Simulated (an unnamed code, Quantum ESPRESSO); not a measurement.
# H4C (I-43m): third-order response

Which lines does H4C (I-43m) show in Raman and infrared spectra?

Calculated with Quantum ESPRESSO 8.0 development, patched; DFT LDA, scalar-relativistic, plane waves, PseudoDojo norm-conserving pseudopotentials.

## (1) The starting structure

The structure is cubic, space group I-43m (No. 217). Conventional cell: a = 4.958 Å, b = 4.958 Å, c = 4.958 Å, α = 90.00°, β = 90.00°, γ = 90.00°. Nearest to H lie 1 C at 1.09 Å. Nearest to C lie 4 H at 1.09 Å. Farther neighbours are not listed.

## (2) A probe with smearing

Before anything dear is run, a loose run with smearing shows whether this is a metal and how far the cell is from rest.

probe.in

```
&control
   calculation = 'scf'
   prefix = 'x'
   outdir = './tmp'
   pseudo_dir = './pseudo'
   tprnfor = .true.
   tstress = .true.
   verbosity = 'high'
/
&system
   ibrav = 0
   nat = 5
   ntyp = 2
   ecutwfc = 74.0
   occupations = 'smearing'
   smearing = 'gaussian'
   degauss = 0.01
/
&electrons
   conv_thr = 1.0d-07
   mixing_beta = 0.7
   electron_maxstep = 100
/
ATOMIC_SPECIES
 H       1.0080  H.upf
 C      12.0110  C.upf
CELL_PARAMETERS angstrom
     2.478924680    2.478924680    2.478924680
    -2.478924680    2.478924680    2.478924680
    -2.478924680   -2.478924680    2.478924680
ATOMIC_POSITIONS crystal
 H      0.000000000   0.000000000   0.253687130
 H      0.000000000   0.746312870   0.000000000
 H      0.746312870   0.253687130   0.746312870
 H      0.253687130   0.000000000   0.000000000
 C      0.000000000   0.000000000   0.000000000
K_POINTS automatic
 6 6 6 0 0 0
```

Run with:

```bash
$ OMP_NUM_THREADS=1 mpirun -n 4 pw.x -nk 4 -in probe.in > probe.out
```

The log of the run:

```text
[banners, grids, parts of the stress and lines that vanish by symmetry left out]
Program PWSCF v.8.0dev
     Message from routine setup:
     using ibrav=0 with symmetry is DISCOURAGED, use correct ibrav instead
[...]
kinetic-energy cutoff     =      74.0000  Ry
     charge density cutoff     =     296.0000  Ry
     scf convergence threshold =      1.0E-07
[...]
Exchange-correlation= SLA-PW-NOGX-NOGC
                           (   1   4   0   0   0   0   0)
[...]
24 Sym. Ops. (no inversion) found
[...]
(     0          1          0      )
                  (     0          0          1      )
[...]
( -0.0000000  1.0000000 -0.0000000 )
                  ( -0.0000000 -0.0000000  1.0000000 )
[...]
(     1         -1          1      )
                  (     1          0          0      )
[...]
(  0.0000000  0.0000000  1.0000000 )
                  (  0.0000000 -1.0000000 -0.0000000 )
[...]
number of k points=    16  Gaussian smearing, width (Ry)=  0.0100
[...]
End of self-consistent calculation
[...]
the Fermi energy is    -2.9700 ev
!    total energy              =     -16.71817133 Ry
[...]
convergence has been achieved in   9 iterations
[...]
atom    1 type  1   force =    -0.00743774   -0.00743774    0.00743774
     atom    2 type  1   force =     0.00743774   -0.00743774   -0.00743774
     atom    3 type  1   force =    -0.00743774    0.00743774   -0.00743774
     atom    4 type  1   force =     0.00743774    0.00743774    0.00743774
     atom    5 type  2   force =    -0.00000000   -0.00000000   -0.00000000
[...]
Total force =     0.025765     Total SCF correction =     0.000115
[...]
total   stress  (Ry/bohr**3)                   (kbar)     P=        4.90
[...]
XML data file, charge density, pseudopotentials, collected wavefunctions

   JOB DONE.
```

It took 2.8 s on 4 MPI ranks of Arm Neoverse V2, shared host.

Numbers from this step:

```
volume per atom   : 12.19 Å³
pressure          : 0.4900 GPa
gap on the k-mesh : 7.292 eV
```

A gap of 7.3 eV opens on this mesh, so the crystal is taken as an insulator; the start stands at 0.49 GPa.

## (3) Relaxation

The harmonic expansion starts where the forces on the atoms vanish, and stress shifts the frequencies, so cell and atoms are relaxed with tight thresholds.

relax.in, as its differences from probe.in of step 2:

```diff
@@ -1,3 +1,3 @@
 &control
-   calculation = 'scf'
+   calculation = 'vc-relax'
    prefix = 'x'
@@ -7,3 +7,5 @@
    tstress = .true.
-   verbosity = 'high'
+   forc_conv_thr = 2.0d-05
+   etot_conv_thr = 1.0d-07
+   nstep = 40
 /
@@ -14,10 +16,14 @@
    ecutwfc = 74.0
-   occupations = 'smearing'
-   smearing = 'gaussian'
-   degauss = 0.01
+   occupations = 'fixed'
+   nbnd = 6
 /
 &electrons
-   conv_thr = 1.0d-07
+   conv_thr = 1.0d-11
    mixing_beta = 0.7
    electron_maxstep = 100
+/
+&ions
+/
+&cell
+   press_conv_thr = 0.2
 /
```

Run with:

```bash
$ OMP_NUM_THREADS=1 mpirun -n 4 pw.x -nk 4 -in relax.in > relax.out
```

The log of the run:

```text
[banners, grids, parts of the stress and lines that vanish by symmetry left out]
[banner, memory and clock lines left out]
Program PWSCF v.8.0dev

[...]
kinetic-energy cutoff     =      74.0000  Ry
     charge density cutoff     =     296.0000  Ry
     scf convergence threshold =      1.0E-11
[...]
energy convergence thresh.=      1.0E-07
     force convergence thresh. =      2.0E-05
     press convergence thresh. =      2.0E-01
     Exchange-correlation= SLA-PW-NOGX-NOGC
                           (   1   4   0   0   0   0   0)
[...]
24 Sym. Ops. (no inversion) found
[...]
number of k points=    16
[...]
c_bands:  1 eigenvalues not converged
     c_bands: 1 eigenvalues not converged on the other pools
[...]
c_bands:  1 eigenvalues not converged
[...]
End of self-consistent calculation
[...]
highest occupied, lowest unoccupied level (ev):    -6.5636    0.7286
!    total energy              =     -16.71817136 Ry
[...]
convergence has been achieved in  12 iterations
[...]
atom    1 type  1   force =    -0.00746364   -0.00746364    0.00746364
     atom    2 type  1   force =     0.00746364   -0.00746364   -0.00746364
     atom    3 type  1   force =    -0.00746364    0.00746364   -0.00746364
     atom    4 type  1   force =     0.00746364    0.00746364    0.00746364
     atom    5 type  2   force =     0.00000000   -0.00000000    0.00000000
     Total force =     0.025855     Total SCF correction =     0.000001
[...]
total   stress  (Ry/bohr**3)                   (kbar)     P=        4.81
[...]
number of bfgs steps    =   0
[...]
CELL_PARAMETERS (angstrom)
[...]
ATOMIC_POSITIONS (crystal)
H                0.0000000000        0.0000000000        0.2552803957
H               -0.0000000000        0.7447196043       -0.0000000000
H                0.7447196043        0.2552803957        0.7447196043
H                0.2552803957        0.0000000000        0.0000000000
[...]
New effective cutoffs (rho, wfc):  295.46   73.86
[...]
End of self-consistent calculation
[...]
highest occupied, lowest unoccupied level (ev):    -6.5276    0.7067
!    total energy              =     -16.71858282 Ry
[...]
convergence has been achieved in  11 iterations
[...]
atom    1 type  1   force =    -0.00177609   -0.00177609    0.00177609
     atom    2 type  1   force =     0.00177609   -0.00177609   -0.00177609
     atom    3 type  1   force =    -0.00177609    0.00177609   -0.00177609
     atom    4 type  1   force =     0.00177609    0.00177609    0.00177609
     atom    5 type  2   force =    -0.00000000    0.00000000    0.00000000
     Total force =     0.006153     Total SCF correction =     0.000000
[...]
total   stress  (Ry/bohr**3)                   (kbar)     P=       -4.95
[...]
number of bfgs steps    =   1
[...]
CELL_PARAMETERS (angstrom)
[...]
ATOMIC_POSITIONS (crystal)
[...]
New effective cutoffs (rho, wfc):  296.01   74.00
[...]
End of self-consistent calculation
[...]
highest occupied, lowest unoccupied level (ev):    -6.5084    0.7136
!    total energy              =     -16.71867184 Ry
[...]
convergence has been achieved in  10 iterations
[...]
atom    1 type  1   force =    -0.00057918   -0.00057918    0.00057918
     atom    2 type  1   force =     0.00057918   -0.00057918   -0.00057918
[...]
highest occupied, lowest unoccupied level (ev):    -4.3098    3.2856
!    total energy              =     -16.72610772 Ry
[...]
convergence has been achieved in  11 iterations
[...]
Total force =     0.000586     Total SCF correction =     0.000000
[...]
total   stress  (Ry/bohr**3)                   (kbar)     P=       -0.40
[...]
number of bfgs steps    =  13
[...]
small trust_radius: resetting bfgs history
[...]
highest occupied, lowest unoccupied level (ev):    -4.3100    3.2862
!    total energy              =     -16.72610786 Ry
[...]
convergence has been achieved in   7 iterations
[...]
Total force =     0.000397     Total SCF correction =     0.000000
[...]
total   stress  (Ry/bohr**3)                   (kbar)     P=       -0.24
[...]
number of bfgs steps    =  14
[...]
New effective cutoffs (rho, wfc):  403.45  100.86
[...]
highest occupied, lowest unoccupied level (ev):    -4.3103    3.2870
!    total energy              =     -16.72610796 Ry
[...]
convergence has been achieved in   8 iterations
[...]
Total force =     0.000135     Total SCF correction =     0.000000
[...]
total   stress  (Ry/bohr**3)                   (kbar)     P=       -0.03
[...]
number of bfgs steps    =  15
[...]
small trust_radius: resetting bfgs history
[...]
CELL_PARAMETERS (angstrom)
[...]
ATOMIC_POSITIONS (crystal)
[...]
New effective cutoffs (rho, wfc):  403.45  100.86
[...]
End of self-consistent calculation
[...]
highest occupied, lowest unoccupied level (ev):    -4.3105    3.2872
!    total energy              =     -16.72610797 Ry
[...]
convergence has been achieved in   6 iterations
[...]
atom    3 type  1   force =     0.00000948   -0.00000948    0.00000948
     atom    4 type  1   force =    -0.00000948   -0.00000948   -0.00000948
     atom    5 type  2   force =     0.00000000   -0.00000000    0.00000000
     Total force =     0.000033     Total SCF correction =     0.000000
[...]
total   stress  (Ry/bohr**3)                   (kbar)     P=        0.05
[...]
bfgs converged in  17 scf cycles and  16 bfgs steps
[...]
End of BFGS Geometry Optimization
     Final enthalpy           =     -16.7261079710 Ry
     File ./tmp/x.bfgs deleted, as requested
[...]
CELL_PARAMETERS (angstrom)
[...]
ATOMIC_POSITIONS (crystal)
[...]
H                0.2991562196        0.0000000000       -0.0000000000
C               -0.0000000000        0.0000000000       -0.0000000000
[...]
Final scf calculation at the relaxed structure.
[...]
kinetic-energy cutoff     =      74.0000  Ry
     charge density cutoff     =     296.0000  Ry
     scf convergence threshold =      1.0E-13
[...]
press convergence thresh. =      2.0E-01
     Exchange-correlation= SLA-PW-NOGX-NOGC
                           (   1   4   0   0   0   0   0)
[...]
24 Sym. Ops. (no inversion) found
[...]
number of k points=    16
[...]
c_bands: 1 eigenvalues not converged on the other pools
[...]
End of self-consistent calculation
[...]
highest occupied, lowest unoccupied level (ev):    -4.3105    3.2869
!    total energy              =     -16.72575485 Ry
[...]
convergence has been achieved in  18 iterations
[...]
atom    1 type  1   force =    -0.00003090   -0.00003090    0.00003090
     atom    2 type  1   force =     0.00003090   -0.00003090   -0.00003090
     atom    3 type  1   force =    -0.00003090    0.00003090   -0.00003090
     atom    4 type  1   force =     0.00003090    0.00003090    0.00003090
     atom    5 type  2   force =     0.00000000   -0.00000000    0.00000000
     Total force =     0.000107     Total SCF correction =     0.000000
[...]
total   stress  (Ry/bohr**3)                   (kbar)     P=       -1.88
[...]
XML data file, charge density, pseudopotentials, collected wavefunctions
```

Wall time 30 s (4 MPI ranks).

The steps of the relaxation:

| step | energy less that of the first step (eV) | largest force (eV/Å) | pressure (GPa) | volume (Å³) |
| --- | --- | --- | --- | --- |
| 1 | 0.0000 | 0.3324 | 0.48 | 60.93 |
| 2 | -0.0056 | 0.0791 | -0.49 | 61.08 |
| 3 | -0.0068 | 0.0258 | -0.70 | 60.91 |
| 4 | -0.0086 | 0.0154 | -0.86 | 60.56 |
| 5 | -0.0110 | 0.0509 | -1.01 | 60.05 |
| 6 | -0.0146 | 0.0864 | -1.16 | 59.28 |
| 7 | -0.0199 | 0.1239 | -1.33 | 58.14 |
| 8 | -0.0278 | 0.1629 | -1.52 | 56.45 |
| 9 | -0.0398 | 0.1997 | -1.73 | 53.98 |
| 10 | -0.0581 | 0.2218 | -1.90 | 50.42 |
| 11 | -0.0846 | 0.1918 | -1.76 | 45.38 |
| 12 | -0.1080 | 0.0153 | -0.12 | 38.46 |
| 13 | -0.1080 | 0.0023 | 0.02 | 38.14 |
| 14 | -0.1080 | 0.0075 | -0.04 | 38.29 |
| 15 | -0.1080 | 0.0051 | -0.02 | 38.28 |
| 16 | -0.1080 | 0.0017 | 0.00 | 38.28 |
| 17 | -0.1080 | 0.0004 | 0.01 | 38.28 |
| 18 | -0.1032 | 0.0014 | -0.19 | 38.28 |

| cell as run | before | after | change |
| --- | --- | --- | --- |
| a (Å) | 4.294 | 3.677 | -14.4 % |
| b (Å) | 4.294 | 3.677 | -14.4 % |
| c (Å) | 4.294 | 3.677 | -14.4 % |
| volume (Å³/atom) | 12.19 | 7.66 | -37.2 % |

The atoms that moved most (Å, as changes of fractional coordinates times the final cell):

| atom | dx | dy | dz | length |
| --- | --- | --- | --- | --- |
| H1 | -0.097 | -0.097 | 0.097 | 0.167 |
| H2 | 0.097 | -0.097 | -0.097 | 0.167 |
| H3 | -0.097 | 0.097 | -0.097 | 0.167 |
| H4 | 0.097 | 0.097 | 0.097 | 0.167 |

The last row of the table of steps is pw.x's closing run on a basis chosen anew for the final cell, so its energy can jump.

Numbers from this step:

```
volume per atom   : 7.656 Å³
pressure          : -0.1880 GPa
gap on the k-mesh : 7.597 eV
```

The volume changes by -37.2 % from the cell with which this run began.

(Part 1 of 4 ends here.)

[Host names and launcher messages were left out of these logs when they were recorded.]

[Logs are printed without paths, hosts, clocks, repeated set-up lines and the standing remarks that a program may print on its own settings, such as how far it seeks lower states.]

[Hosts, paths, dates, database ids (printed as entryN), source tags and the programs' standing remarks are cut or masked in the printed files.]
